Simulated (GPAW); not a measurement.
## Magnetic state of LaNiO3 from several starts

A self-consistent run ends on one state, which hangs on the start. Several orders of LaNiO3 are started in GPAW and their energies compared.

Calculated with GPAW 26.7.0; PBE with U = 6 eV on Ni d; plane waves with GPAW's PAW setups, scalar-relativistic.

**1. The structure**

It takes space group R-3c (No. 167, trigonal). The conventional cell has a = 5.454 Å, b = 5.454 Å, c = 13.106 Å, α = 90.00°, β = 90.00°, γ = 120.00°. Nearest to La lie 12 O at 2.47 to 2.98 Å. Ni has 6 O at 1.93 Å nearest. O has 2 Ni at 1.93 Å and 4 La at 2.47 to 2.98 Å nearest. Farther neighbours and most contacts between anions are not listed.

**2. Run 1 (ferro ++)**

Parallel moments need no larger cell; this start tests for a ferromagnetic state only. A Hubbard term is added for the open shell, at a value in common use.

File order1.py:

```python
import json
import numpy as np
from ase import Atoms
from ase.parallel import paropen, parprint
from gpaw import GPAW

atoms = Atoms(['La', 'La', 'Ni', 'Ni', 'O', 'O', 'O', 'O', 'O', 'O'],
    cell=[[2.7268, 1.57431871, 4.36873333],
         [-2.7268, 1.57431871, 4.36873333],
         [0.0, -3.14863743, 4.36873333]],
    scaled_positions=[[0.25, 0.25, 0.25],
         [0.75, 0.75, 0.75],
         [0.0, 0.0, 0.0],
         [0.5, 0.5, 0.5],
         [0.7967, 0.7033, 0.25],
         [0.25, 0.7967, 0.7033],
         [0.7033, 0.25, 0.7967],
         [0.2033, 0.2967, 0.75],
         [0.75, 0.2033, 0.2967],
         [0.2967, 0.75, 0.2033]],
    pbc=True,
    magmoms=[0.0, 0.0, 2.0, 2.0, 0.0, 0.0, 0.0, 0.0, 0.0, 0.0])
atoms.calc = GPAW(mode={'name': 'pw', 'ecut': 700},
    xc='PBE',
    kpts={'size': (6, 6, 6), 'gamma': True},
    occupations={'name': 'fermi-dirac', 'width': 0.05},
    convergence={'density': 1e-05, 'energy': 1e-05},
    maxiter=200,
    setups={'Ni': ':d,6.0'},
    symmetry={'tolerance': 1e-4},
    txt='order1.txt')
e = atoms.get_potential_energy(force_consistent=True)
res = {'free_energy': e, 'energy_sigma0': atoms.get_potential_energy(), 'fermi_energy': atoms.calc.get_fermi_level()}
res['moments'] = atoms.get_magnetic_moments().tolist()
res['total'] = atoms.get_magnetic_moment()
parprint('site moments (muB):', np.round(res['moments'], 3))
parprint(f"total moment: {res['total']:.3f} muB")
parprint(f'free energy: {e:.6f} eV')
atoms.calc.write('order1.gpw')
with paropen('results.json', 'w') as f:
    json.dump(res, f)
```

Command:

```bash
OMP_NUM_THREADS=1 mpirun -n 4 gpaw python order1.py > order1.log
```

Numbers of over 12 decimals in the logs are rounded to 6 here.

What it wrote:

```text
site moments (muB): [ 0.004  0.004  1.367  1.367 -0.077 -0.077 -0.077 -0.077 -0.077 -0.077]
total moment: 2.000 muB
free energy: -72.423010 eV

--- order1.txt ---
Input parameters:
  mode=PW(ecut=700),
  convergence={'density': 1e-05, 'energy': 1e-05},
  kpts=MonkhorstPack(size=(6, 6, 6), gamma=True),
  maxiter=200,
  occupations=Occupations(name='fermi-dirac', width=0.05),
  setups={'Ni': ':d,6.0'},
  symmetry=Symmetry(tolerance=0.0001),
  xc=XC(name='PBE')

Diagonalizing LCAO Hamiltonian
Converting LCAO to pw mode

           La

             O
        O
           Ni O
         O
               O
          O

            La

            Ni

Atoms  # Å, Bohr magnetons
|   | symbol |         x |         y |        z |    initial magnetic moments |
|---|--------|-----------|-----------|----------|-----------------------------|
| 0 |     La |  0.000000 | -0.000000 | 3.276550 | ( 0.0000,  0.0000,  0.0000) |
| 1 |     La | -0.000000 | -0.000000 | 9.829650 | ( 0.0000,  0.0000,  0.0000) |
| 2 |     Ni |  0.000000 |  0.000000 | 0.000000 | ( 0.0000,  0.0000,  2.0000) |
| 3 |     Ni |  0.000000 | -0.000000 | 6.553100 | ( 0.0000,  0.0000,  2.0000) |
| 4 |      O |  0.254683 |  1.574319 | 7.645283 | ( 0.0000,  0.0000,  0.0000) |
| 5 |      O | -1.490742 | -0.566597 | 7.645283 | ( 0.0000,  0.0000,  0.0000) |
| 6 |      O |  1.236058 | -1.007721 | 7.645283 | ( 0.0000,  0.0000,  0.0000) |
| 7 |      O | -0.254683 | -1.574319 | 5.460917 | ( 0.0000,  0.0000,  0.0000) |
| 8 |      O |  1.490742 |  0.566597 | 5.460917 | ( 0.0000,  0.0000,  0.0000) |
| 9 |      O | -1.236058 |  1.007721 | 5.460917 | ( 0.0000,  0.0000,  0.0000) |

Unit cell  # Å
| periodic |         x |         y |        z |  lengths |    angles |
|----------|-----------|-----------|----------|----------|-----------|
|      yes |  2.726800 |  1.574319 | 4.368733 | 5.385141 | 60.842849 |
|      yes | -2.726800 |  1.574319 | 4.368733 | 5.385141 | 60.842849 |
|      yes |  0.000000 | -3.148637 | 4.368733 | 5.385141 | 60.842849 |

Number of symmetries: 6

BZ-sampling:
  Number of BZ points: 216
  Number of IBZ points: 40

  Monkhorst-Pack size: [6, 6, 6]
  Monkhorst-Pack shift: [0.083333, 0.083333, 0.083333]

K-points  # in reciprocal-cell coordinates
|     |                                coordinates |     weight |
|-----|--------------------------------------------|------------|
|   0 | (  0.00000000,   0.00000000,   0.00000000) | 0.00462963 |
|   1 | (  0.16666667,   0.00000000,  -0.16666667) | 0.02777778 |
|   2 | (  0.16666667,   0.00000000,   0.00000000) | 0.02777778 |
|   3 | (  0.16666667,   0.16666667,  -0.16666667) | 0.02777778 |
|   4 | (  0.16666667,   0.16666667,   0.00000000) | 0.02777778 |
|   5 | (  0.16666667,   0.16666667,   0.16666667) | 0.00925926 |
|   6 | (  0.33333333,  -0.16666667,  -0.33333333) | 0.02777778 |
|   7 | (  0.33333333,  -0.16666667,  -0.16666667) | 0.02777778 |
|   8 | (  0.33333333,  -0.16666667,   0.00000000) | 0.02777778 |
|   9 | (  0.33333333,  -0.16666667,   0.16666667) | 0.02777778 |
| ... |                                            |            |
|  39 | (  0.50000000,   0.50000000,   0.50000000) | 0.00462963 |

Plane wave coefficients: 4762
Cutoff: 700.0 eV

Spin-components: 2 (collinear spins)
Bands:           61
Projectors:      58
Spin-degeneracy: 1
Datatype:        complex128

Parallelization:
  kpt:    4
  domain: 1
  band:   1

Density:
  Valence electrons: 90.0
  Components: 2
  Grid points: [35 35 35]
  Charge: 0.0  # |e|

Potential:
  Grid points: [35 35 35]

species:
  La:
    name:    Lanthanum
    Z:       57.0
    valence: 11
    core:    46
    charge:  0.0  # [|e|]
    compensation charges:
      type: gauss
      rc: 0.35  # [Å]
      lmax: 2
    cutoffs:
      filter: 1.17  # [Å]
      core: 2.19  # [Å]
    projectors
    | kind |    occ | energy [eV] | rcut [Å] |
    |------|--------|-------------|----------|
    |   5s |  2.000 |     -38.923 |    1.164 |
    |   6s |  2.000 |      -3.679 |    1.164 |
    |   5p |  6.000 |     -22.400 |    1.164 |
    |   6p |  0.000 |      -1.352 |    1.164 |
    |   5d |  1.000 |      -3.090 |    1.164 |
    |   4f |  0.000 |      -4.340 |    1.164 |
    |    d |        |      24.122 |    1.164 |
    |    f |        |      22.872 |    1.164 |

    Using partial waves for La as LCAO basis

  Ni:
    name:    Nickel
    Z:       28.0
    valence: 16
    core:    12
    charge:  0.0  # [|e|]
    Hubbard: {U: 6.0,  # eV
              l: 2,
              scale: True}
    compensation charges:
      type: gauss
      rc: 0.36  # [Å]
      lmax: 2
    cutoffs:
      filter: 2.14  # [Å]
      core: 1.98  # [Å]
    projectors
    | kind |    occ | energy [eV] | rcut [Å] |
    |------|--------|-------------|----------|
    |   4s |  2.000 |      -5.642 |    1.164 |
    |   3p |  6.000 |     -71.394 |    1.207 |
    |   4p |  0.000 |      -1.226 |    1.207 |
    |   3d |  8.000 |      -8.875 |    1.138 |
    |    s |        |      21.570 |    1.164 |
    |    d |        |      18.337 |    1.138 |

    Using partial waves for Ni as LCAO basis

  O:
    name:    Oxygen
    Z:       8.0
    valence: 6
    core:    2
    charge:  0.0  # [|e|]
    compensation charges:
      type: gauss
      rc: 0.21  # [Å]
      lmax: 2
    cutoffs:
      filter: 1.17  # [Å]
      core: 0.83  # [Å]
    projectors
    | kind |    occ | energy [eV] | rcut [Å] |
    |------|--------|-------------|----------|
    |   2s |  2.000 |     -23.961 |    0.688 |
    |   2p |  4.000 |      -9.029 |    0.598 |
    |    s |        |       3.251 |    0.688 |
    |    p |        |      18.182 |    0.598 |
    |    d |        |       0.000 |    0.619 |

    Using partial waves for O as LCAO basis

Reference energy: -557207.356144  # eV

eigensolver:
  PPCG
  Converge bands: occupied
  niter=2

density mixing:
  MSR1-Mixer
  Pratt-step length: 0.05
  Maximum mixing coefficient: 0.75
  Old densities: 10
  SVD Regularization: 0.005
  Good broyden scale: 1.0
  Trust region scale: 1.0
  Backstep threshold: 4.0
  History deletion threshold: 6.0
  Fourier metric: weight=20.0, sigma=0.015

occupation numbers:
  Fermi-Dirac:
    width: 0.0500  # eV

poisson solver:
  ecut: 5600.0  # eV

xc functional:
  name: PBE with 2 nearest neighbor stencil

convergence criteria:
- Maximum integral of absolute [dens]ity change: 1e-05 electrons / valence electron
- Maximum [total energy] change in last 3 cyles: 1e-05 eV / valence electron
- Maximum integral of absolute [eigenst]ate change: 4e-08 eV^2 / valence electron
maximum number of iterations: 200

SCF iterations
|iter     |      energy | eigst |  dens |  magmom |
|---------|-------------|-------|-------|---------|
|iter:   1|       0s |  -72.800064 | +0.70 |       |  +4.0067|
|iter:   2|      10s |  -71.065722 | -0.50 | -0.93 |  +4.0681|
|iter:   3|      20s |  -69.287741 | +0.22 | -1.01 |  +4.0840|
|iter:   4|      30s |  -70.507354 | -0.71 | -1.29 |  +3.6122|
|iter:   5|      40s |  -71.620370 | -1.07 | -1.44 |  +3.0068|
|iter:   6|      50s |  -72.356811 | -1.40 | -1.64 |  +2.1435|
|iter:   7|      60s |  -72.394893 | -2.24 | -2.24 |  +2.0582|
|iter:   8|      70s |  -72.405211 | -2.65 | -2.32 |  +2.0136|
|iter:   9|      80s |  -72.413655 | -3.06 | -2.51 |  +2.0111|
|iter:  10|      90s |  -72.417028 | -3.17 | -2.81 |  +1.9927|
|iter:  11|     100s |  -72.417473 | -3.91 | -3.30 |  +1.9994|
|iter:  12|     110s |  -72.417598c| -4.76 | -3.73 |  +2.0013|
|iter:  13|     120s |  -72.417667c| -5.42 | -3.99 |  +2.0003|
|iter:  14|     129s |  -72.417800c| -5.23 | -4.22 |  +1.9993|
|iter:  15|     139s |  -72.417839c| -5.76 | -4.37 |  +2.0000|
|iter:  16|     149s |  -72.417907c| -5.34 | -4.66 |  +1.9999|
|iter:  17|     159s |  -72.417929c| -5.73 | -4.67 |  +2.0001|
|iter:  18|     169s |  -72.417942c| -5.93 | -4.88 |  +2.0000|
|iter:  19|     179s |  -72.417952c| -5.85 | -5.09c|  +1.9999|
|iter:  20|     189s |  -72.417954c| -6.57 | -5.17c|  +1.9999|
|iter:  21|     199s |  -72.417956c| -6.20 | -5.19c|  +1.9999|
|iter:  22|     206s |  -72.417956c| -6.90 | -5.51c|  +2.0000|
|iter:  23|     213s |  -72.417956c| -7.62c| -6.20c|  +2.0000|

Converged in 23 steps
Energy contributions relative to reference atoms: (reference = -557207.356144)

Energy contributions:
  Kinetic:         129.176107
  Coulomb:        -117.122968
  Zero:              0.168512
  External:          0.000000
  Xc:              -84.634553
  Entropy:          -0.010107
  Spinorbit:         0.000000
  ----------------------------
  Free energy:     -72.423010
  Extrapolated:    -72.417956

dipole moment: (0.000000, 0.000000, -26.929802)  # |e|*Ang

Total magnetic moment: (0.000000, 0.000000, 2.000000)

Local magnetic moments
|        x |        y |         z |
|----------|----------|-----------|
| 0.000000 | 0.000000 |  0.004301 |  # La   0
| 0.000000 | 0.000000 |  0.004301 |  # La   1
| 0.000000 | 0.000000 |  1.366684 |  # Ni   2
| 0.000000 | 0.000000 |  1.366688 |  # Ni   3
| 0.000000 | 0.000000 | -0.076897 |  # O    4
| 0.000000 | 0.000000 | -0.076897 |  # O    5
| 0.000000 | 0.000000 | -0.076897 |  # O    6
| 0.000000 | 0.000000 | -0.076897 |  # O    7
| 0.000000 | 0.000000 | -0.076897 |  # O    8
| 0.000000 | 0.000000 | -0.076897 |  # O    9

Fermi level: 9.420
Eigenvalues  # (at kpt = [0.000, 0.000, 0.000])
| band index |      eig [eV] | occ [0-1] |      eig [eV] | occ [0-1] |
|------------|---------------|-----------|---------------|-----------|
|          0 |       -54.950 |     1.000 |       -53.248 |     1.000 |
|        ... |               |           |               |           |
|         37 |         8.086 |     1.000 |         8.312 |     1.000 |
|         38 |         8.086 |     1.000 |         8.312 |     1.000 |
|         39 |         8.092 |     1.000 |         8.327 |     1.000 |
|         40 |         8.434 |     1.000 |         8.349 |     1.000 |
|         41 |         8.482 |     1.000 |         8.546 |     1.000 |
|         42 |         8.482 |     1.000 |         8.546 |     1.000 |
|         43 |         8.727 |     1.000 |         8.689 |     1.000 |
|         44 |         8.727 |     1.000 |        12.071 |     0.000 |
|         45 |         8.916 |     1.000 |        12.075 |     0.000 |
|         46 |        11.117 |     0.000 |        13.134 |     0.000 |
|         47 |        11.117 |     0.000 |        13.134 |     0.000 |
|         48 |        13.132 |     0.000 |        13.695 |     0.000 |
|         49 |        13.132 |     0.000 |        13.695 |     0.000 |
|         50 |        13.692 |     0.000 |        13.718 |     0.000 |
|         51 |        13.692 |     0.000 |        13.816 |     0.000 |
|         52 |        13.714 |     0.000 |        13.955 |     0.000 |
|        ... |               |           |               |           |
|         60 |        14.203 |     0.000 |        14.336 |     0.000 |

No gap
No difference between direct/indirect transitions
```

It took 4 min on 4 MPI ranks of Intel Xeon Platinum 8375C at 2.90GHz (Ice Lake), shared host; peak memory 1.8 GiB; 16 min of CPU time.

Spin moment in the augmentation sphere by atom:

| atom | spin moment in the augmentation sphere (μB) |
| --- | --- |
| La1 | 0.00 |
| La2 | 0.00 |
| Ni3 | 1.37 |
| Ni4 | 1.37 |
| O5 | -0.08 |
| O6 | -0.08 |
| O7 | -0.08 |
| O8 | -0.08 |
| O9 | -0.08 |
| O10 | -0.08 |

Numbers from this step:

| Quantity | Value |
| --- | --- |
| magnetization | 2 μB |
| final state | ferromagnetic |

After 23 cycles the largest moment stands at 1.37 μB.

**3. Order 2, typed as antiferro +-**

An opposed order shows whether the pairs that it reverses prefer unlike signs.

order2.py is the script of step 2 with these lines changed:

```diff
@@ -21,3 +21,3 @@
     pbc=True,
-    magmoms=[0.0, 0.0, 2.0, 2.0, 0.0, 0.0, 0.0, 0.0, 0.0, 0.0])
+    magmoms=[0.0, 0.0, 2.0, -2.0, 0.0, 0.0, 0.0, 0.0, 0.0, 0.0])
 atoms.calc = GPAW(mode={'name': 'pw', 'ecut': 700},
@@ -30,3 +30,3 @@
     symmetry={'tolerance': 1e-4},
-    txt='order1.txt')
+    txt='order2.txt')
 e = atoms.get_potential_energy(force_consistent=True)
@@ -38,3 +38,3 @@
 parprint(f'free energy: {e:.6f} eV')
-atoms.calc.write('order1.gpw')
+atoms.calc.write('order2.gpw')
 with paropen('results.json', 'w') as f:
```

Command:

```bash
OMP_NUM_THREADS=1 mpirun -n 4 gpaw python order2.py > order2.log
```

What it wrote:

```text
Input parameters:
  mode=PW(ecut=700),
  convergence={'density': 1e-05, 'energy': 1e-05},
  kpts=MonkhorstPack(size=(6, 6, 6), gamma=True),
  maxiter=200,
  occupations=Occupations(name='fermi-dirac', width=0.05),
  setups={'Ni': ':d,6.0'},
  symmetry=Symmetry(tolerance=0.0001),
  xc=XC(name='PBE')

Diagonalizing LCAO Hamiltonian
Converting LCAO to pw mode

           La

             O
        O
           Ni O
         O
               O
          O

            La

            Ni

Atoms  # Å, Bohr magnetons
|   | symbol |         x |         y |        z |    initial magnetic moments |
|---|--------|-----------|-----------|----------|-----------------------------|
| 0 |     La |  0.000000 | -0.000000 | 3.276550 | ( 0.0000,  0.0000,  0.0000) |
| 1 |     La | -0.000000 | -0.000000 | 9.829650 | ( 0.0000,  0.0000,  0.0000) |
| 2 |     Ni |  0.000000 |  0.000000 | 0.000000 | ( 0.0000,  0.0000,  2.0000) |
| 3 |     Ni |  0.000000 | -0.000000 | 6.553100 | ( 0.0000,  0.0000, -2.0000) |
| 4 |      O |  0.254683 |  1.574319 | 7.645283 | ( 0.0000,  0.0000,  0.0000) |
| 5 |      O | -1.490742 | -0.566597 | 7.645283 | ( 0.0000,  0.0000,  0.0000) |
| 6 |      O |  1.236058 | -1.007721 | 7.645283 | ( 0.0000,  0.0000,  0.0000) |
| 7 |      O | -0.254683 | -1.574319 | 5.460917 | ( 0.0000,  0.0000,  0.0000) |
| 8 |      O |  1.490742 |  0.566597 | 5.460917 | ( 0.0000,  0.0000,  0.0000) |
| 9 |      O | -1.236058 |  1.007721 | 5.460917 | ( 0.0000,  0.0000,  0.0000) |

Number of symmetries: 6

BZ-sampling:
  Number of BZ points: 216
  Number of IBZ points: 40

  Monkhorst-Pack size: [6, 6, 6]
  Monkhorst-Pack shift: [0.083333, 0.083333, 0.083333]

Plane wave coefficients: 4762
Cutoff: 700.0 eV

Spin-components: 2 (collinear spins)
Bands:           58
Projectors:      58
Spin-degeneracy: 1
Datatype:        complex128

Parallelization:
  kpt:    4
  domain: 1
  band:   1

Density:
  Valence electrons: 90.0
  Components: 2
  Grid points: [35 35 35]
  Charge: 0.0  # |e|

Potential:
  Grid points: [35 35 35]

[... setups left out ...]
Reference energy: -557207.356144  # eV

convergence criteria:
- Maximum integral of absolute [dens]ity change: 1e-05 electrons / valence electron
- Maximum [total energy] change in last 3 cyles: 1e-05 eV / valence electron
- Maximum integral of absolute [eigenst]ate change: 4e-08 eV^2 / valence electron
maximum number of iterations: 200

SCF iterations
|iter     |      energy | eigst |  dens |  magmom |
|---------|-------------|-------|-------|---------|
|iter:   1|       0s |  -73.166123 | +0.79 |       |  +0.0000|
|iter:   2|      10s |  -71.389580 | -0.39 | -0.94 |  +0.0000|
|iter:   3|      19s |  -68.662624 | +0.38 | -1.01 |  -0.0010|
|iter:   4|      28s |  -69.521096 | -0.60 | -1.38 |  +0.0158|
|iter:   5|      38s |  -70.218339 | -1.04 | -1.42 |  -0.0882|
|iter:   6|      47s |  -69.550822 | -1.31 | -1.27 |  -0.0239|
[...]
[... 94 iterations left out ...]
[...]
|iter: 111|    1379s |  -71.369301 | -4.05 | -3.38 |  -0.4082|
|iter: 112|    1395s |  -71.393718 | -5.15 | -3.37 |  -0.4095|
|iter: 113|    1409s |  -71.370789 | -5.18 | -3.58 |  -0.4089|
|iter: 114|    1423s |  -71.392703 | -4.98 | -3.17 |  -0.4087|
```

The job ended after 24 min (4 MPI ranks; peak memory 1.7 GiB).

The run was cut off at its time limit.

It was cut off while still iterating. More time helps where the residual falls; where it has stalled, the mixing must change.

**4. Order 3, typed as no spin polarisation**

This run holds no moments, which gives a state to set the others against.

nospin.py is the script of step 3 with these lines changed:

```diff
@@ -20,4 +20,3 @@
          [0.2967, 0.75, 0.2033]],
-    pbc=True,
-    magmoms=[0.0, 0.0, 2.0, -2.0, 0.0, 0.0, 0.0, 0.0, 0.0, 0.0])
+    pbc=True)
 atoms.calc = GPAW(mode={'name': 'pw', 'ecut': 700},
@@ -30,11 +29,7 @@
     symmetry={'tolerance': 1e-4},
-    txt='order2.txt')
+    txt='nospin.txt')
 e = atoms.get_potential_energy(force_consistent=True)
 res = {'free_energy': e, 'energy_sigma0': atoms.get_potential_energy(), 'fermi_energy': atoms.calc.get_fermi_level()}
-res['moments'] = atoms.get_magnetic_moments().tolist()
-res['total'] = atoms.get_magnetic_moment()
-parprint('site moments (muB):', np.round(res['moments'], 3))
-parprint(f"total moment: {res['total']:.3f} muB")
 parprint(f'free energy: {e:.6f} eV')
-atoms.calc.write('order2.gpw')
+atoms.calc.write('nospin.gpw')
 with paropen('results.json', 'w') as f:
```

Command:

```bash
OMP_NUM_THREADS=1 mpirun -n 4 gpaw python nospin.py > nospin.log
```

What it wrote:

```text
free energy: -70.625196 eV

--- nospin.txt ---
Input parameters:
  mode=PW(ecut=700),
  convergence={'density': 1e-05, 'energy': 1e-05},
  kpts=MonkhorstPack(size=(6, 6, 6), gamma=True),
  maxiter=200,
  occupations=Occupations(name='fermi-dirac', width=0.05),
  setups={'Ni': ':d,6.0'},
  symmetry=Symmetry(tolerance=0.0001),
  xc=XC(name='PBE')

Diagonalizing LCAO Hamiltonian
Converting LCAO to pw mode

           La

[...]
|        ... |               |           |
|         38 |         8.281 |     2.000 |
|         39 |         8.296 |     2.000 |
|         40 |         8.345 |     2.000 |
|         41 |         8.535 |     2.000 |
[...]
|         51 |        13.610 |     0.000 |
|         52 |        13.633 |     0.000 |
|         53 |        13.731 |     0.000 |
|        ... |               |           |
|         57 |        14.019 |     0.000 |

No gap
No difference between direct/indirect transitions

[key lines of the parts left out:]
Free energy:     -70.625196
Converged in 17 steps
dipole moment: (-0.000000, 0.000000, -26.706056)  # |e|*Ang
Fermi level: 9.976
```

The job ended after 2.2 min (4 MPI ranks; peak memory 1.4 GiB; 8.8 min of CPU time).

This step gave:

| Quantity | Value |
| --- | --- |
| final state | non-magnetic (no spin polarisation) |

It lies 899 meV a seeded atom over the first start.

**5. Ranking**

These are free energies at a smearing of 0.05 eV, so its entropy term is in the differences. They are divided by the number of seeded atoms, so that cells of unlike size compare.

Orders:

| start | final state | typed order kept | energy over the lowest (meV a seeded atom) | largest site moment (μB) | net moment (μB a primitive cell) | mesh matched | CPU time (s) |
| --- | --- | --- | --- | --- | --- | --- | --- |
| ferro ++ | ferromagnetic | yes | 0 | 1.367 | 2 | yes | 955.7 |
| no spin polarisation | non-magnetic | - | 898.9 | 0 | 0 | yes | 528.3 |

**6. What came out**

| Item | Value |
| --- | --- |
| lower run | with moments |
| largest site moment | 1.37 μB |
| next state | non-magnetic, 899 meV a seeded atom higher |
| run without spin seeds, over the lowest | 899 meV a seeded atom |

What this shows: No opposed order could be compared. The parallel start holds moments up to 1.37 μB. 1 start gave no converged result and is missing from the ranking; a lower order may hide there. Under a U a spinless open shell is left with part-filled orbitals, which the U penalises, so its energy is no clean measure of what the moments gain. No antiferromagnetic order was obtained, so the session says nothing on how the moments order.

[Logs and program files are shortened in this print: banners, set-up blocks, solver, clock and traceback lines can be left out without a mark of their own.]

[Logs are printed without paths, hosts, clocks, repeated set-up lines and the standing remarks that a program may print on its own settings, such as how far it seeks lower states.]

[Hosts, paths, dates, database ids (printed as entryN), source tags and the programs' standing remarks are cut or masked in the printed files.]

[Where a cell is said to come from a database of computed structures, the database is the Materials Project.]
